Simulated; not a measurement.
```
! title: SnSe2 (P-3m1): from the cell to its phonons
! method: DFT PBEsol, scalar-relativistic, plane waves, PAW
! program: unnamed code
! settings of one run: cutoff 420 eV, 12×12×6 k-mesh, fixed occupations
! cost: 4 runs, 97 s in all on 4 threads of Arm Neoverse V1, shared host (the runs of this entry)
! notes: Spin-orbit coupling is left out, which can matter for the heavy elements here. These are harmonic frequencies at zero temperature: anharmonic shifts, linewidths and thermal expansion are left out.
! space group after relaxation (within 0.01 Å): P-3m1
! volume per atom: 25.9 Å³
! gap on the k-mesh: 0.495 eV
! highest optical mode at the zone centre (no LO-TO term): 244 cm⁻¹
! lowest optical zone-centre mode: 119 cm⁻¹
! imaginary modes at Γ (the only wavevector solved): none
CELL_PARAMETERS angstrom
3.81777 0.00000 0.00000
-1.90889 3.30629 0.00000
0.00000 0.00000 6.15715
ATOMIC_POSITIONS crystal
Sn 0.00000 0.00000 0.00000
Se 0.33333 0.66667 0.25769
Se 0.66667 0.33333 0.74231
```

[Logs are printed without paths, hosts, clocks, repeated set-up lines and the standing remarks that a program may print on its own settings, such as how far it seeks lower states.]

[Hosts, paths, dates, database ids (printed as entryN), source tags and the programs' standing remarks are cut or masked in the printed files.]
